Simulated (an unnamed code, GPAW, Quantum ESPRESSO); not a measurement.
# BaAg2As2: valence-band photoemission, part 8 of 8

Wanted: projected DOS of BaAg2As2, weighted into photoemission and X-ray emission spectra, at several levels of theory.

unnamed code, Quantum ESPRESSO 7.5 and GPAW 26.7.0; DFT, PBE, plane-wave PAW, default files, scalar-relativistic (the session's first sound run).

So far. Step 5 (The same cell in Quantum ESPRESSO): The run ends at a pressure of 2.43 GPa, with forces up to 0.26 eV/Å. Step 8 (Quantum ESPRESSO: bands): Of the bands kept, 2 cross the Fermi level on this path.

### Step 9. GPAW, plane waves

This step: DFT, PBE, PAW datasets of GPAW, plane waves, scalar-relativistic (GPAW 26.7.0).

GPAW, with its own PAW datasets and plane waves, is a further check on the main run's cell.

run.py

```python
import json
import numpy as np
from ase import Atoms
from ase.parallel import paropen
from gpaw import GPAW, PW, FermiDirac, Mixer, MixerDif, setup_paths

atoms = Atoms(['Ba', 'Ag', 'Ag', 'As', 'As'],
              cell=[[-2.30125, 2.30125, 5.4336], [2.30125, -2.30125, 5.4336], [2.30125, 2.30125, -5.4336]],
              scaled_positions=[[0.0, 0.0, 0.0], [0.25, 0.75, 0.5], [0.75, 0.25, 0.5], [0.6158, 0.6158, 0.0], [0.3842, 0.3842, 0.0]],
              pbc=(True, True, True))
params = dict(mode=PW(420),
              xc='PBE',
              kpts={'size': (10, 10, 10), 'gamma': True},
              occupations=FermiDirac(0.05),
              nbands=-14,
              maxiter=200,
              txt='gs.txt')
atoms.calc = calc = GPAW(**params)
atoms.get_potential_energy()
ef = calc.get_fermi_level()
nk, ns = len(calc.get_ibz_k_points()), calc.get_number_of_spins()
out = dict(free=atoms.get_potential_energy(force_consistent=True), ef=ef, nel=calc.get_number_of_electrons(), cell=atoms.cell[:], frac=atoms.get_scaled_positions(wrap=False),
           eig=[[calc.get_eigenvalues(k, s) for k in range(nk)] for s in range(ns)], forces=atoms.get_forces(apply_constraint=False))
dense = calc.fixed_density(kpts={'size': (16, 16, 16), 'gamma': True}, txt='dos.txt')
out['eig_dense'] = [[dense.get_eigenvalues(k, s) for k in range(len(dense.get_ibz_k_points()))] for s in range(ns)]
dos = dense.dos(shift_fermi_level=False)
e = ef + np.arange(-30, 12, 0.05)
out['e'], out['dos'] = e - ef, dos.raw_dos(e, width=0.1)
kpts = [[0.0, 0.0, 0.0], [0.0, 0.0, 0.05], [0.0, 0.0, 0.1], [0.0, 0.0, 0.15], ..., [0.5, 0.5, -0.5]]  # list cut here
bands = calc.fixed_density(kpts=kpts, symmetry='off', txt='bands.txt', convergence={'bands': -3})
out['band_e'] = [[bands.get_eigenvalues(k, s) for k in range(len(kpts))] for s in range(ns)]
with paropen('out.json', 'w') as f:
    json.dump(out, f, default=lambda a: a.tolist())
```

Started as:

```bash
$ OMP_NUM_THREADS=1 mpirun -n 4 gpaw python run.py > run.log
```

Numbers of over 12 decimals in the logs are rounded to 6 here.

The program printed:

```text
__  _  _
 | _ |_)|_||  |
 |__||  | ||/\| - 26.7.0

units:  Angstrom and eV
cores:  4
OpenMP: True

Versions:

Paths:

Git-hashes:

OMP_NUM_THREADS: 1

Environment variables:
  GPAW_CPUPY:          False
  GPAW_DEBUG:          False
  GPAW_MPI_BACKEND:    cgpaw
  GPAW_MPI_OPTIONS:    None
  GPAW_NO_C_EXTENSION: False
  GPAW_NO_GPU_MPI:     False
  GPAW_TRACE:          False
  GPAW_USE_GPUS:       False

Input parameters:
  mode=PW(ecut=420.0),
  kpts=MonkhorstPack(size=(10, 10, 10), gamma=True),
  maxiter=200,
  nbands=-14,
  occupations=Occupations(name='fermi-dirac', width=0.05, fixmagmom=False),
  xc=XC(name='PBE')

Diagonalizing LCAO Hamiltonian
Converting LCAO to pw mode

       As

       As
        Ag
             Ag

       Ba

Atoms  # Å, Bohr magnetons
|   | symbol |         x |         y |        z |    initial magnetic moments |
|---|--------|-----------|-----------|----------|-----------------------------|
| 0 |     Ba |  0.000000 |  0.000000 | 0.000000 | ( 0.0000,  0.0000,  0.0000) |
| 1 |     Ag |  2.301250 |  0.000000 | 2.716800 | ( 0.0000,  0.0000,  0.0000) |
| 2 |     Ag | -0.000000 |  2.301250 | 2.716800 | ( 0.0000,  0.0000,  0.0000) |
| 3 |     As | -0.000000 |  0.000000 | 6.692022 | ( 0.0000,  0.0000,  0.0000) |
| 4 |     As |  0.000000 | -0.000000 | 4.175178 | ( 0.0000,  0.0000,  0.0000) |

Unit cell  # Å
| periodic |         x |         y |         z |  lengths |     angles |
|----------|-----------|-----------|-----------|----------|------------|
|      yes | -2.301250 |  2.301250 |  5.433600 | 6.333681 | 137.389656 |
|      yes |  2.301250 | -2.301250 |  5.433600 | 6.333681 | 137.389656 |
|      yes |  2.301250 |  2.301250 | -5.433600 | 6.333681 |  61.839066 |

Number of symmetries: 16
Symmetry operations  # r_c * U_cc + t_c -> r_c
|    | kind |            matrix            |
|----|------|------------------------------|
|  0 |  σ   |  1, 1, 1,  0, 0,-1,  0,-1, 0 |
|  1 |  C4  |  1, 1, 1,  0, 0,-1, -1, 0, 0 |
|  2 |  E   |  1, 0, 0,  0, 1, 0,  0, 0, 1 |
|  3 |  σ   |  1, 0, 0,  0, 1, 0, -1,-1,-1 |
|  4 |  σ   |  0, 1, 0,  1, 0, 0,  0, 0, 1 |
|  5 |  C2  |  0, 1, 0,  1, 0, 0, -1,-1,-1 |
|  6 |  C2  |  0, 0, 1, -1,-1,-1,  1, 0, 0 |
|  7 |  S4  |  0, 0, 1, -1,-1,-1,  0, 1, 0 |
|  8 |  C4  |  0, 0,-1,  1, 1, 1,  0,-1, 0 |
|  9 |  σ   |  0, 0,-1,  1, 1, 1, -1, 0, 0 |
| 10 |  σ   |  0,-1, 0, -1, 0, 0,  1, 1, 1 |
| 11 |  C2  |  0,-1, 0, -1, 0, 0,  0, 0,-1 |
| 12 |  C2  | -1, 0, 0,  0,-1, 0,  1, 1, 1 |
| 13 |  i   | -1, 0, 0,  0,-1, 0,  0, 0,-1 |
| 14 |  S4  | -1,-1,-1,  0, 0, 1,  1, 0, 0 |
| 15 |  C2  | -1,-1,-1,  0, 0, 1,  0, 1, 0 |

BZ-sampling:
  Number of BZ points: 1000
  Number of IBZ points: 102

  Monkhorst-Pack size: [10, 10, 10]
  Monkhorst-Pack shift: [0.05, 0.05, 0.05]

K-points  # in reciprocal-cell coordinates
|     |                                coordinates |     weight |
|-----|--------------------------------------------|------------|
|   0 | (  0.00000000,   0.00000000,   0.00000000) | 0.00100000 |
|   1 | (  0.10000000,  -0.10000000,   0.00000000) | 0.00400000 |
|   2 | (  0.10000000,  -0.10000000,   0.10000000) | 0.00400000 |
|   3 | (  0.10000000,   0.00000000,   0.00000000) | 0.00800000 |
|   4 | (  0.10000000,   0.10000000,  -0.10000000) | 0.00200000 |
|   5 | (  0.20000000,  -0.20000000,   0.00000000) | 0.00400000 |
|   6 | (  0.20000000,  -0.20000000,   0.10000000) | 0.00800000 |
|   7 | (  0.20000000,  -0.20000000,   0.20000000) | 0.00400000 |
|   8 | (  0.20000000,  -0.10000000,   0.00000000) | 0.01600000 |
|   9 | (  0.20000000,  -0.10000000,   0.10000000) | 0.00800000 |
| ... |                                            |            |
| 101 | (  0.50000000,   0.50000000,   0.50000000) | 0.00100000 |

Plane wave coefficients: 2278
Cutoff: 420.0 eV

Spin-components: 1 (collinear spins)
Bands:           41
Projectors:      28
Spin-degeneracy: 2
Datatype:        complex128

  Storage: CPU
  Wave functions: 151_154_208 bytes (37_788_552 per core)
  Projectors: 114_287_328 bytes (28_571_832 per core)

Parallelization:
  kpt:    4
  domain: 1
  band:   1

Density:
  Valence electrons: 54.0
  Components: 1
  Grid points: [30 30 30]
  Charge: 0.0  # |e|

Potential:
  Grid points: [30 30 30]

species:
  Ba:
    name:    Barium
    Z:       56.0
    valence: 10
    core:    46
    charge:  0.0  # [|e|]
    file:    Ba.PBE.gz
    compensation charges:
      type: gauss
      rc: 0.37  # [Å]
      lmax: 2
    cutoffs:
      filter: 2.06  # [Å]
      core: 2.33  # [Å]
    projectors
    | kind |    occ | energy [eV] | rcut [Å] |
    |------|--------|-------------|----------|
    |   5s |  2.000 |     -33.644 |    1.164 |
    |   6s |  2.000 |      -3.229 |    1.164 |
    |   5p |  6.000 |     -18.744 |    1.164 |
    |    p |        |       0.000 |    1.164 |
    |    d |        |       0.000 |    1.164 |
    |    d |        |      27.211 |    1.164 |

    Using partial waves for Ba as LCAO basis

  Ag:
    name:    Silver
    Z:       47.0
    valence: 17
    core:    30
    charge:  0.0  # [|e|]
    file:    Ag.PBE.gz
    compensation charges:
      type: gauss
      rc: 0.40  # [Å]
      lmax: 2
    cutoffs:
      filter: 2.35  # [Å]
      core: 2.19  # [Å]
    projectors
    | kind |    occ | energy [eV] | rcut [Å] |
    |------|--------|-------------|----------|
    |   5s |  1.000 |      -4.401 |    1.286 |
    |   4p |  6.000 |     -58.577 |    1.328 |
    |   5p |  0.000 |      -0.738 |    1.328 |
    |   4d | 10.000 |      -7.446 |    1.180 |
    |    s |        |      22.811 |    1.286 |
    |    d |        |      19.766 |    1.180 |

    Using partial waves for Ag as LCAO basis

  As:
    name:    Arsenic
    Z:       33.0
    valence: 5
    core:    28
    charge:  0.0  # [|e|]
    file:    As.PBE.gz
    compensation charges:
      type: gauss
      rc: 0.33  # [Å]
      lmax: 2
    cutoffs:
      filter: 1.87  # [Å]
      core: 2.96  # [Å]
    projectors
    | kind |    occ | energy [eV] | rcut [Å] |
    |------|--------|-------------|----------|
    |   4s |  2.000 |     -14.487 |    1.058 |
    |   4p |  3.000 |      -5.196 |    1.058 |
    |    s |        |      12.725 |    1.058 |
    |    p |        |      22.016 |    1.058 |
    |    d |        |       0.000 |    1.058 |

    Using partial waves for As as LCAO basis

Reference energy: -633479.442419  # eV

eigensolver:
  PPCG
  Converge bands: occupied
  niter=2

density mixing:
  MSR1-Mixer
  Pratt-step length: 0.05
  Maximum mixing coefficient: 0.75
  Old densities: 10
  SVD Regularization: 0.005
  Good broyden scale: 1.0
  Trust region scale: 1.0
  Backstep threshold: 4.0
  History deletion threshold: 6.0
  Fourier metric: weight=20.0, sigma=0.015

occupation numbers:
  Fermi-Dirac:
    width: 0.0500  # eV

poisson solver:
  ecut: 3360.0  # eV

xc functional:
  name: PBE with 2 nearest neighbor stencil

convergence criteria:
- Maximum [total energy] change in last 3 cyles: 0.0005 eV / valence electron
- Maximum integral of absolute [dens]ity change: 0.0001 electrons / valence electron
- Maximum integral of absolute [eigenst]ate change: 4e-08 eV^2 / valence electron
maximum number of iterations: 200

SCF iterations
|iter     |      energy | eigst |  dens |
|---------|-------------|-------|-------|
|iter:   1|  -20.228726 | +0.08 |       |
|iter:   2|  -20.149787 | -1.93 | -1.27 |
|iter:   3|  -20.627358 | -1.16 | -1.30 |
|iter:   4|  -19.310520 | -2.01 | -1.27 |
|iter:   5|  -19.270513 | -2.89 | -1.85 |
|iter:   6|  -19.266437 | -3.76 | -2.16 |
|iter:   7|  -19.266192c| -5.04 | -2.78 |
|iter:   8|  -19.266215c| -5.95 | -3.38 |
|iter:   9|  -19.266219c| -7.46c| -3.97 |
|iter:  10|  -19.266219c| -8.21c| -4.41c|

Converged in 10 steps
Energy contributions relative to reference atoms: (reference = -633479.442419)

Energy contributions:
  Kinetic:          22.505160
  Coulomb:         -20.982488
  Zero:              0.282905
  External:          0.000000
  Xc:              -21.064154
  Entropy:          -0.015283
  Spinorbit:         0.000000
  ----------------------------
  Free energy:     -19.273861
  Extrapolated:    -19.266219

dipole moment: (-29.172741, -29.172741, 3.165022)  # |e|*Ang

Fermi level: 8.287
Eigenvalues  # (at kpt = [0.000, 0.000, 0.000])
| band index |      eig [eV] | occ [0-2] |
|------------|---------------|-----------|
|          0 |       -47.678 |     2.000 |
|        ... |               |           |
|         20 |         3.864 |     2.000 |
|         21 |         4.030 |     2.000 |
|         22 |         4.348 |     2.000 |
|         23 |         6.058 |     2.000 |
|         24 |         6.058 |     2.000 |
|         25 |         7.280 |     2.000 |
|         26 |         7.280 |     2.000 |
|         27 |         8.242 |     1.421 |
|         28 |         9.472 |     0.000 |
|         29 |        10.204 |     0.000 |
|         30 |        11.185 |     0.000 |
|         31 |        11.453 |     0.000 |
|         32 |        11.733 |     0.000 |
|         33 |        13.189 |     0.000 |
|         34 |        13.544 |     0.000 |
|         35 |        13.544 |     0.000 |
|        ... |               |           |
|         40 |        16.972 |     0.000 |

No gap
No difference between direct/indirect transitions

Forces  # eV/Ang
|        x |        y |        z |
|----------|----------|----------|
|  0.00000 |  0.00000 |  0.00000 |  # Ba   0
| -0.00000 | -0.00000 |  0.00000 |  # Ag   1
|  0.00000 |  0.00000 | -0.00000 |  # Ag   2
| -0.00000 |  0.00000 |  0.26586 |  # As   3
|  0.00000 |  0.00000 | -0.26586 |  # As   4

  Forces:  0.125  #

Max RSS: 578.273  # MiB
```

This step gave:

```
free energy            : -19.27 eV
Fermi energy           : 8.287 eV
DOS at the Fermi level : 1.972 states/eV/cell
```

Electronic bands along the path, in eV, zero at the Fermi level; # counts the bands kept:

```
     point    #14    #15    #16    #17    #18   #19   #20   #21
         Γ  -2.23  -2.23  -1.01  -1.01  -0.04  1.19  1.92  2.90
   halfway  -2.79  -2.13  -2.04  -1.89   1.75  2.00  2.57  2.58
         X  -3.12  -2.99  -2.54  -2.15   0.31  2.63  2.71  4.20
   halfway  -3.10  -3.01  -2.49  -2.22   0.01  3.00  3.19  4.26
         P  -3.06  -3.06  -2.36  -2.36  -0.25  3.81  3.81  3.82
   halfway  -3.41  -2.40  -1.89  -1.85   0.04  2.70  3.48  3.53
         N  -3.77  -2.15  -1.16  -0.16  -0.12  1.42  2.41  2.53
   halfway  -3.25  -1.94  -1.77  -0.98   1.00  1.65  2.05  3.35
         Γ  -2.23  -2.23  -1.01  -1.01  -0.04  1.19  1.92  2.90
   halfway  -2.43  -2.43  -0.22  -0.22  -0.11  0.54  2.54  2.71
         M  -2.50  -1.71  -0.91  -0.16   0.67  0.67  1.22  3.01
   halfway  -2.36  -1.77  -1.40   0.58   0.59  0.62  1.80  2.34
         S  -2.39  -2.21  -2.19   0.15   1.02  1.43  1.82  1.96
jump to S0  -2.39  -2.21  -2.19   0.15   1.02  1.43  1.82  1.96
   halfway  -3.07  -2.29  -1.68  -1.30   1.38  1.88  2.35  2.83
         Γ  -2.23  -2.23  -1.01  -1.01  -0.04  1.19  1.92  2.90
 jump to X  -3.12  -2.99  -2.54  -2.15   0.31  2.63  2.71  4.20
   halfway  -3.12  -2.96  -2.58  -2.10   0.32  2.66  2.70  4.14
         R  -3.10  -2.87  -2.67  -1.94   0.35  2.65  2.69  4.02
 jump to G  -3.10  -2.87  -2.67  -1.94   0.35  2.65  2.69  4.02
   halfway  -2.90  -2.03  -1.71  -0.50   0.85  1.60  1.66  2.81
         M  -2.50  -1.71  -0.91  -0.16   0.67  0.67  1.22  3.01
```

The DOS has structure finer than the step of the table below, so its rows give means over 1 eV, whole bins alone (the curve runs from -15.2 to 4.75 eV). Peaks (eV: height): -13.4: 16.0, -11.8: 4.21, -10.3: 5.72, -5.2: 17.4, -4.8: 20.7, -2.2: 4.75, 3.9: 5.56.

DOS against E, zero at the Fermi level; means over each step:

E (eV), DOS (states/eV/cell) and a bar:
```
      -14        3.0 ######
      -13        3.0 ######
      -12        2.0 ####
      -11        0.3 #
      -10        1.8 ####
       -9        0.0 
       -8        0.0 
       -7        0.0 
       -6        4.8 ##########
       -5       14.5 ##############################
       -4        2.7 ######
       -3        2.7 ######
       -2        3.2 #######
       -1        1.5 ###
        0        1.7 ####
        1        1.3 ###
        2        2.6 #####
        3        3.6 #######
        4        4.3 #########
```

### Step 10. One cell, several programs

Each program ran the same cell and functional with its own potentials and basis. Levels are from each run's zero of energy.

```
quantity  unnamed  QE  GPAW
```

### Step 11. What came out

```json
{
  "least gap on the mesh and the path": "under 0.05 eV or none",
  "strongest listed peak within 13 eV of the zero, at 1486.7 eV": "4.8 eV binding, mostly Ag 4d",
  "strongest listed peak within 13 eV of the zero, at 21.2 eV": "4.8 eV binding, mostly Ag 4d",
  "Ag 4d centre of the filled part": "-4.88 eV (9.8 states an atom)",
  "PBE (14 s on 4 threads)": "no clear gap, highest Al Kα peak within 13 eV at 4.8 eV (Ag 4d)",
  "spin–orbit (3.1 min on 4 threads)": "no clear gap, highest Al Kα peak within 13 eV at 4.7 eV (Ag 4d)",
  "LDA (13 s on 4 threads)": "no clear gap, highest Al Kα peak within 13 eV at 4.9 eV (Ag 4d)",
  "qe": "no clear gap, highest Al Kα peak within 13 eV at 4.7 eV (Ag 4d)"
}
```

**Reading.** BaAg2As2 is without a gap at the base level, and its valence spectrum changes with photon energy as the shells' cross sections do. At 21.2 eV the valence spectrum has its highest listed peaks within 10.8 eV at 4.8 eV (Ag 4d), 5.2 eV (Ag 4d) and 5.7 eV (Ag 4d). At 1486.7 eV the valence spectrum has its highest listed peaks within 13 eV at 4.8 eV (Ag 4d), 5.2 eV (Ag 4d) and 5.7 eV (Ag 4d). The shell named is the one with most of the intensity, cross sections included, not always the one with most states there. In the main run, from 1486.7 eV towards hard X-rays the Ba 5s share grows by 15 points, as its cross section falls more slowly with photon energy than those of the shells it gains on. At 21.2 eV the area is led by Ag 4d (78 %), at 9251.7 eV by Ba 5p (32 %), a shell that the model's window at 21.2 eV leaves out. Kohn–Sham levels aren't quasiparticle energies, so peak positions are approximate. Semilocal functionals underbind filled localised shells, so the Ag 4d peak should lie deeper in a measurement, and spin–orbit coupling splits d and f lines of heavy atoms. Each run has its own recipe for the spectra (widths, photon energies, in some runs the light), so peak heights and places can differ between runs for that reason too.

[Logs are printed without paths, hosts, clocks, repeated set-up lines and the standing remarks that a program may print on its own settings, such as how far it seeks lower states.]

[Hosts, paths, dates, database ids (printed as entryN), source tags and the programs' standing remarks are cut or masked in the printed files.]

[Maps of the electrostatic potential energy from the unnamed code leave out the sawtooth potential of an applied field or a dipole correction, so their vacuum need not be flat; work functions include it.]

[Peak lists hold at most the 14 tallest peaks of each spectrum; further lines can be left out.]
